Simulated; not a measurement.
# Mg_Ga in GaN (P6_3mc), charge +1, part 2 of 2

Aim: the structure, spin and electronic states of Mg_Ga in GaN (P6_3mc) with charge +1. The model is a cell of 72 host atoms with 1 Ga taken out and 1 Mg put in.

Plane-wave PAW DFT, r2SCAN; relaxation and single points of a defect supercell at fixed charge in a uniform background.

So far: The structure; Relaxing the atoms, r2SCAN.

## 2. Relaxing the atoms, r2SCAN (continued)

Level of this step: plane-wave PAW DFT, r2SCAN; relaxation of all atoms of a defect supercell at fixed charge in a uniform background; PAW set soft_1.

Step by step:

```
step  energy less that of the first step (eV)  largest force component (eV/Å)
   1                                   0.0000                          1.6324
   2                                  -1.4415                          0.8749
   3                                  -1.9662                          0.1478
   4                                  -1.9693                          0.1033
   5                                  -1.9706                          0.0067
   6                                  -1.9706                          0.0067
```

The atoms that moved most (Å, from the sites as typed, ahead of the random displacement, the mean shift of all atoms taken out):

```
atom      dx      dy      dz  length
 N35   0.085  -0.047  -0.032   0.102
 N43  -0.002   0.092  -0.028   0.096
 N11  -0.078  -0.041  -0.030   0.093
 N40   0.006   0.001   0.091   0.092
Ga33   0.017  -0.014  -0.004   0.022
 Ga9  -0.012  -0.017   0.006   0.021
 N47  -0.003   0.007   0.018   0.019
Mg34  -0.011   0.001  -0.013   0.018
```

The largest force component ends at 0.0067 eV/Å, within the tolerance of 0.02 eV/Å. The energy fell by 1.97 eV, counted from the randomly displaced start.

Neighbours of Mg34 at the end:

```
atom  distance (Å)
 N11         2.026
 N43         2.036
 N35         2.053
 N40         2.058
 Ga9         3.167
Ga41         3.168
Ga10         3.172
Ga42         3.177
 Ga2         3.177
Ga13         3.183
Ga33         3.188
Ga26         3.189
Ga66         3.191
Ga58         3.191
Ga45         3.192
Ga37         3.201
```

## 3. Single point on the relaxed structure

Defect states can disperse in a cell of this size, so the energy is taken again at a 2×2×2 shifted mesh, on the relaxed structure. This run also reports how far each state near the gap is spread, and the spin density at the nuclei.

The sampling is now a 2×2×2 shifted mesh.

Input file qp1_M2.point/input.yaml:

```yaml
crystal:
  checkpoint: "../qp1_M2.relax.run"
  host: checkpoint
total_charge: 1
basis:
  ecutwfc: 500
  xc_grid: 2
hamiltonian:
  xc: r2scan
  pseudopotentials: { kind: paw, paw: { folder: soft_1 } }
kpoints:
  mp_grid: { grid: [2, 2, 2], shift: [0.5, 0.5, 0.5] }
magnetization:
  spin_polarized: true
  initial_magnetization: 2
  spin_locking: { lock_magnetization: hard }
scf:
  occupations: { method: fermi_dirac, width: 0.01 }
  max_iter: 60
output:
  forces: true
  eigenvalues: true
  charged_corrections:
    epsilon: [5.83, 5.83, 6.02]
    static_epsilon: [10.1, 10.1, 11.19]
    defect_position: [0.444444, 0.555556, 0.499553]
  eigenstates: { localisation: true }
  populations: true
  efg: {}
  band_densities: [{ bands: [v1, v1] }, { bands: [c1, c1] }]
  write_density: true
  write_potential: true
  volumetric_format: npy
checkpoint:
  read: "../qp1_M2.relax.run"
  write: "../qp1_M2.point.run"
  compress: false
  write_wavefunctions: false
  write_every: 100000
```

Launch:

```
$ dft run input.yaml --threads 8 --pin off --max-ram 15073MiB --backend cpu --events-out ev --progress --plain --runs-dir out
```

Numbers of over 12 decimals in the logs are rounded to 6 here.

Output:

```text
[...]
crystal.checkpoint: the structure is that of <dir>, a `relax` run, at its step 6: its result, under r2scan at a charge of 1 e; 72 atoms read, 0 with a starting moment; crystal.structure_sha256 for this input is
[...]
Crystal: 72 atoms, lattice volume = 818.845 Å³
Basis set: ecut = 500 eV, 20899 PW (Γ), exchange–correlation on 144×144×160 points (8 copies of the dense FFT grid, shifted against one another)
Bands: 395, of which v1, the nominal top of the filled ones, is band 322 counted from 1 (321 counted from 0)
Symmetry: 1 space group operations
[...]
k-points: 4 of 8 (time reversal used)
[...]
Stability of the state it starts from, as read at its close in the collinear treatment: not read, because the mixer in use, unlike msr1, does not test its closes by its own steps (another_mixer); its run was given moments
Starting moments: Σ|m| = 2 μB on 72 of 72 sites; this step starts from the density that it was given
[...]
SCF iter  13: F=-148494.071453 eV  HF=-148494.071453 eV  |F-HF|=3.52e-9  |Δ(HF+E_count)|=   2.67e-8  Δρ=7.67e-7 (↑6.74e-7 ↓7.67e-7)  dr2=9.61e-9  dr2_τ=9.99e-11  dr2_m=1.71e-10  M=2.000 μB ∫|m|=2.429 μB  ethr=7.53e-12  ⟨swp⟩=6.0  Hψ=16047  notcnv=0
SCF 1 converged in 13 iterations: F = -148494.071453 eV  dr2 = 9.61e-9
[...]
this state was not tested for a lower state beside it, because the mixer in use, unlike msr1, does not test its closes by its own steps (another_mixer; see scf.mixing.algorithm and scf.lower_state_search)
SCF converged after 13 iterations
Magnetization: 2.0000 μB (323.0000 up, 321.0000 down)
Absolute magnetization: 2.4298 μB (∫|ρ↑−ρ↓|, with the PAW one-centre terms)
[...]
Per-site moments (μB) at R_I (Å): [(0.000867846, 0.801640), (0.00231646, 0.787468), (0.036825, 0.801803), [... 69 left out ...]
Free energy (F): -148494.071453 eV
[...]
Internal energy: -148494.070810 eV  (E = F + TS)
E sigma→0 (E₀):  -148494.071132 eV
Entropy (-TS):   -0.000643 eV (-0.009 meV/atom)
Fermi energy:    9.162787 (↑ 10.911607, ↓ 9.084758) eV
[...]
--- Forces (eV/Å), atoms counted from 1 ---
  atom   1  Ga     0.03193284     0.01827719     0.01922971
  atom   2  Ga     0.10665083    -0.03967962     0.04999765
  [... 8 atoms left out ...]
  atom  11  N     -0.08882843    -0.02553878    -0.01620580
  [... 1 atom left out ...]
  atom  13  Ga     0.07112302     0.09489631     0.05514207
  [... 12 atoms left out ...]
  atom  26  Ga     0.07787401     0.09491744    -0.04730548
  [... 7 atoms left out ...]
  atom  34  Mg     0.14673110     0.00292514     0.03878177
  atom  35  N     -0.05290553    -0.01440223    -0.01257845
  [... 4 atoms left out ...]
  atom  40  N     -0.02727296    -0.04455741    -0.02165745
  atom  41  Ga    -0.07508183     0.04552044     0.05371464
  [... 1 atom left out ...]
  atom  43  N     -0.01496100     0.00903930    -0.05966329
  [... 1 atom left out ...]
  atom  45  Ga    -0.05428869    -0.03675334    -0.00237541
  [... 12 atoms left out ...]
  atom  58  Ga     0.01634910    -0.12302253    -0.03854270
  [... 14 atoms left out ...]
  max |Σ_I F_I| component: 1.23e-2 eV/Å
--- PAW observables at the nuclei: V_zz in 10²¹ V/m², potentials from the cell's mean, atoms counted from 1 ---
  [... 20 lines on atoms farther from the defect left out ...]
  atom  11  N  V_zz =    -2.619103   η = 0.0720   by run symmetry: allowed
            electrostatic potential = -518.134290 V   contact ρ = 1412.469893 e/Å³   contact ρ_s (e/Å³): all electrons +0.109344, valence +0.270682
  [... 2 lines on atoms farther from the defect left out ...]
  atom  13  Ga V_zz =    -2.085159   η = 0.7109   by run symmetry: allowed
[...]
atom  26  Ga V_zz =    -1.851208   η = 0.2641   by run symmetry: allowed
[...]
atom  34  Mg V_zz =    -0.386410   η = 0.9509   by run symmetry: allowed
[...]
atom  35  N  V_zz =    -1.943649   η = 0.0689   by run symmetry: allowed
[...]
atom  40  N  V_zz =    -2.281448   η = 0.0318   by run symmetry: allowed
[...]
atom  41  Ga V_zz =    -1.257285   η = 0.5150   by run symmetry: allowed
[...]
atom  43  N  V_zz =    -2.491614   η = 0.0776   by run symmetry: allowed
[...]
atom  45  Ga V_zz =    -2.246916   η = 0.4927   by run symmetry: allowed
[...]
atom  58  Ga V_zz =    -2.064448   η = 0.3470   by run symmetry: allowed
[...]
F Makov-Payne    = n/a  (the rows are of the electrons' constant alone; dft place-levels tells what screens the charge)
[...]
--- Band table (eV; the first three rows and the last of 8) ---
[...]
[... further k-points left out ...]
--- Löwdin populations: 72 sites ---
  site symbol       q [e]    m [muB]
     0     Ga     12.1385    -0.0074
     1     Ga     12.1605    -0.0125
  [... 8 atoms left out ...]
    10      N      5.9537     0.1521
  [... 1 atom left out ...]
    12     Ga     12.1615    -0.0118
  [... 12 atoms left out ...]
    25     Ga     12.1606    -0.0145
  [... 7 atoms left out ...]
    33     Mg      8.3693    -0.0083
    34      N      5.9327     0.1982
  [... 4 atoms left out ...]
    39      N      5.9439     0.1571
    40     Ga     12.1604    -0.0135
  [... 1 atom left out ...]
    42      N      5.9479     0.1631
  [... 1 atom left out ...]
    44     Ga     12.1604    -0.0118
  [... 12 atoms left out ...]
    57     Ga     12.1600    -0.0146
  [... 14 atoms left out ...]
  spilling = 0.001808 (of n_electrons = 644.000000)
--- Band densities, each state counted as filled ---
  window                                       electrons  max residual (eV)  cut levels
  bands: [v1, v1]                    1.000000 + 1.000000             1.0e-4           0
  bands: [c1, c1]                    1.000000 + 1.000000             1.2e-4           0
```

The job ended after 7.2 min (8 threads of Arm Neoverse V1, shared host; peak memory 13 GiB).

In the SCF lines HF is the Harris–Foulkes energy and dr2 the Hartree energy of the density residual, in eV; the loop may stop once dr2 is under the threshold and the program's other checks hold. Hψ counts applications of the Hamiltonian.

Under r2SCAN at a 2×2×2 shifted mesh the largest force component on this structure is 0.15 eV/Å, so it isn't at rest in these settings.

From eigenstates.tsv, first k-point; energies on the run's zero. The participation number counts the atoms that a state is spread over, of 72; bands count from 0.

```
spin  band  energy (eV)  occupation  participation  largest share on  share
down   315        8.601        1.00           31.7               N43   0.08
down   316        8.742        1.00           41.3               N16   0.04
down   317        8.776        1.00           41.8               N35   0.05
down   318        8.827        1.00           45.8               N43   0.04
down   319        8.908        1.00           34.5               N11   0.08
down   320        8.943        1.00           40.1               N35   0.06
down   321        9.132        0.01           28.5               N40   0.12
down   322        9.212        0.00           19.3               N35   0.16
down   323       13.300        0.00           68.7               N24   0.02
down   324       14.071        0.00           60.1               N31   0.02
down   325       14.127        0.00           59.7               N36   0.03
  up   317        8.677        1.00           41.5               N35   0.04
  up   318        8.722        1.00           42.7               N11   0.05
  up   319        8.758        1.00           43.0               N35   0.05
  up   320        8.794        1.00           42.0               N40   0.05
  up   321        8.984        1.00           45.2               N40   0.05
  up   322        9.023        1.00           45.7               N35   0.05
  up   323       13.245        0.00           68.9               N24   0.02
  up   324       14.021        0.00           60.0               N31   0.02
  up   325       14.069        0.00           59.7               N36   0.03
  up   326       14.352        0.00           67.2              Ga53   0.02
  up   327       14.370        0.00           62.4               Ga6   0.03
```

Under r2SCAN at the first k-point of a 2×2×2 shifted mesh, the highest filled state is spin up, spread over 46 of 72 atoms, and the lowest empty one, 0.11 eV above it, is spin down, spread over 28 of 72 atoms.

Valence electrons by atom (Löwdin), nearest atoms first, with the excess over far atoms of the same element, which can also hold differences between inequivalent host sites (the log counts sites from 0):

```
atom  distance from the centre (Å)  electrons  excess
Mg34                          0.02      8.369       -
 N11                          2.04      5.954   0.154
 N43                          2.04      5.948   0.148
 N40                          2.04      5.944   0.144
 N35                          2.05      5.933   0.133
Ga58                          3.18     12.160   0.023
Ga41                          3.18     12.160   0.023
Ga13                          3.18     12.161   0.024
```

The largest moments in the atoms' spheres: N35 0.14, N43 0.12, N40 0.11, N11 0.11, N27 0.08, N59 0.08 μB.

Isotropic hyperfine couplings from the contact spin densities (Fermi contact term with core polarisation, no dipolar part), the largest:

```
atom  isotope  distance from the centre (Å)  contact spin density (e/Å³)  A (MHz)
Ga26     69Ga                          3.18                       -0.610    -48.6
Ga58     69Ga                          3.18                       -0.607    -48.4
Ga42     69Ga                          3.18                       -0.576    -46.0
Ga33     69Ga                          3.19                       -0.564    -44.9
Ga10     69Ga                          3.19                       -0.558    -44.5
Ga66     69Ga                          3.18                       -0.526    -42.0
 Ga2     69Ga                          3.18                       -0.513    -40.9
Ga41     69Ga                          3.18                       -0.510    -40.7
 Ga9     69Ga                          3.18                       -0.492    -39.2
Ga37     69Ga                          3.18                       -0.478    -38.1
```

Spin density in the ac plane at fractional y = 0.556, through the centre, with atoms of Ga and N and Mg within 0.45 Å of it.

Ten even steps from '0' (0.00 e/Å³) to '9' (0.14 e/Å³), each cell a mean:
```
000000000000000000000000000
000000000000000000000000000
000000000000000000000000000
000000000000000000000000000
000000000000000000000000000
000000000013420000000000000
001210000016940000001210000
012210000016930000001210000
001100000014620000000100000
000000000001100000000000000
000000000000000000000000000
000100000000000000001100000
000000000000000000000000000
000000000000000000000000000
000000000000000000000000000
000000000000000000000000000
000000000000000000000000000
000000000000100000000000000
012220000013320000012210000
013320000014430000013320000
001110000001210000001110000
000000000000000000000000000
000000000000000000000000000
000000000000000000000000000
```
Columns run along a (9.5 Å), rows up along c (10.4 Å). Atoms in or near the plane, at fractional coordinates: Ga at (0.11, 0.50), N at (0.11, 0.19), Ga at (0.11, 0.00), N at (0.11, 0.69), Mg at (0.44, 0.50), N at (0.44, 0.19), Ga at (0.44, 0.00), N at (0.44, 0.70), Ga at (0.78, 0.50), N at (0.78, 0.19), Ga at (0.78, 0.00), N at (0.78, 0.69).

Electrostatic potential energy in the ac plane at fractional y = 0.556, through the centre, with atoms of Ga and N and Mg within 0.45 Å of it. With pseudopotentials it is smooth inside the atoms' cores, unlike the true potential.

Ten even steps from '0' (-37 eV) to '9' (38 eV), each cell a mean:
```
569975566569975566569975566
655555666655555666655555666
665566666665566666665566666
666666666666666666666666666
666666555666666555666666555
565566555565456555565566555
541025555540025555541025555
630015666640025666640015666
653246666664356666653246666
655556666665566666655556666
556765666642135666557765666
569985566520004666569985566
568975566520014666568975566
655555666653346666655555666
665566666666666666666566666
666666666666666666666666666
666666555666666555666666555
565566555565556555565566555
541025555541025555541025555
630015666640015666640015666
653246666653246666653246666
655556666655556666655556666
556765666556765666556765666
569985566569985566569985566
```
Columns run along a (9.5 Å; values clipped at the 3rd and 97th percentile), rows up along c (10.4 Å). Atoms in or near the plane, at fractional coordinates: Ga at (0.11, 0.50), N at (0.11, 0.19), Ga at (0.11, 0.00), N at (0.11, 0.69), Mg at (0.44, 0.50), N at (0.44, 0.19), Ga at (0.44, 0.00), N at (0.44, 0.70), Ga at (0.78, 0.50), N at (0.78, 0.19), Ga at (0.78, 0.00), N at (0.78, 0.69).

Valence density in the ac plane at fractional y = 0.556, through the centre, with atoms of Ga and N and Mg within 0.45 Å of it. It is the smooth field of the valence electrons, not physical close to the nuclei.

Ten steps, logarithmic in the rise over the least value, from '_' (0 e/Å³) to '@' (31 e/Å³), each cell a mean:
```
..--##%%++::........--##%%++::........--##%%++::......
....::--::............::--::............::--::........
______________....______________....______________....
______________________________________________________
______________________....____________________________
....::::::..........::----::............::::::........
..--==++==::........--==++==::........--==++==::......
..--++++==::..____..--==++==::..____..--++++==::..____
..::--==--..________::----::..______..::--==--..______
__..::::::..__________......__________..::::::..______
__::==++--..________..==++::__________::==++--..______
..==%%@@**::..______==%%@@**..______..==%%@@**::..__..
..--##%%++::......__--##%%++..........--##%%++::......
....::--::........____..::..__..........::::::........
______________..________________....______________....
______________________________________________________
______________________________________________________
....::::::............::::::............::::::........
..--==++==::........--==++==::........--==++==::......
..--++++==::..____..--++++==::..____..--++++==::..____
..::--==--..______..::--==--..______..::--==--..______
__..::::::..________..::::....________..::::::..______
__::==++--..________::==++--..________::==++--..______
..==%%@@**::..__....==%%@@**::..__....==%%@@**::..__..
```
Columns run along a (9.5 Å), rows up along c (10.4 Å). Atoms in or near the plane, at fractional coordinates: Ga at (0.11, 0.50), N at (0.11, 0.19), Ga at (0.11, 0.00), N at (0.11, 0.69), Mg at (0.44, 0.50), N at (0.44, 0.19), Ga at (0.44, 0.00), N at (0.44, 0.70), Ga at (0.78, 0.50), N at (0.78, 0.19), Ga at (0.78, 0.00), N at (0.78, 0.69).

From the caveats of place-levels on the r2SCAN run of this state at a 2×2×2 shifted mesh, each cut to its opening words:

- charge +1 (2 μB): it parts from the run at its places by a charge that spreads by about 3.2 Å along one vector (1.8 Å or more is wide), by its potential at epsilon [5.83, 5.83, [...]
- charge +1 (2 μB): its moments are held at its close (magnetization.spin_locking), by a field of 0.057 eV a Bohr magneton, and its energy and levels are of the state that this [...]
- charge +1 (2 μB): flagged: stability check not made

## 4. Results

```json
{
 "charge": "+1",
 "total moment": "2.00 μB, locked in the input",
 "energy over the lowest state of this charge, uncorrected": "0.05 eV",
 "energy gained in the first finished relaxation of this state as set up": "1.97 eV, from the randomly displaced start",
 "largest displacement from the ideal sites": "0.10 Å",
 "neighbours of Mg34": "N 2.03, N 2.04, N 2.05, N 2.06, Ga 3.17, Ga 3.17, Ga 3.17, Ga 3.18, Ga 3.18, Ga 3.18, Ga 3.19, Ga 3.19, Ga 3.19, Ga 3.19 Å",
 "move of Mg34 off its site": "0.02 Å",
 "highest filled state at the first k-point": "spin up, spread over 46 of 72 atoms",
 "lowest empty state at the first k-point": "0.11 eV above it, spin down, spread over 28 of 72 atoms",
 "largest moment in an atom's sphere": "0.14 μB on N35"
}
```

At charge +1 the cell relaxes by 1.97 eV from its start (a figure that depends in part on that start) in its first finished relaxation; after the last one (r2SCAN) atoms stand up to 0.10 Å from the ideal sites; at the first k-point the highest filled state is spread over 46 of 72 atoms and the lowest empty one lies 0.11 eV above it. place-levels (r2SCAN) holds charge +1 at 0 μB (lowest) and 2 μB (0.07 eV over the lowest), and puts (+1/0) at 0.00 eV (with band filling) above the valence top, with a gap of 2.35 eV. Another run of this charge, with another spin or start, lies 0.05 eV lower under r2SCAN at a 2×2×2 shifted mesh, a margin that sampling or further relaxation can turn. The energy fell by 1.971 eV from the randomly displaced start; against the sites as typed, N35 ends farthest off, by 0.10 Å, once the mean shift is taken out. Under r2SCAN the spin or a carrier reads as spread out; as far as it is, those hyperfine couplings shrink as the cell grows and aren't those of a centre alone. Keep in mind: r2SCAN makes the gap too small and tends to spread out bound carriers; force components of up to 0.15 eV/Å remain in a run at the final settings.

[Logs are printed without paths, hosts, clocks, repeated set-up lines and the standing remarks that a program may print on its own settings, such as how far it seeks lower states.]

[Hosts, paths, dates, database ids (printed as entryN), source tags and the programs' standing remarks are cut or masked in the printed files.]

[A defect's name tells the site on which it was built; relaxed atoms can leave that site.]

[For some hosts the program warned that the k-mesh of the response run may be too coarse for force constants and the static dielectric constant; such warnings are not shown here.]
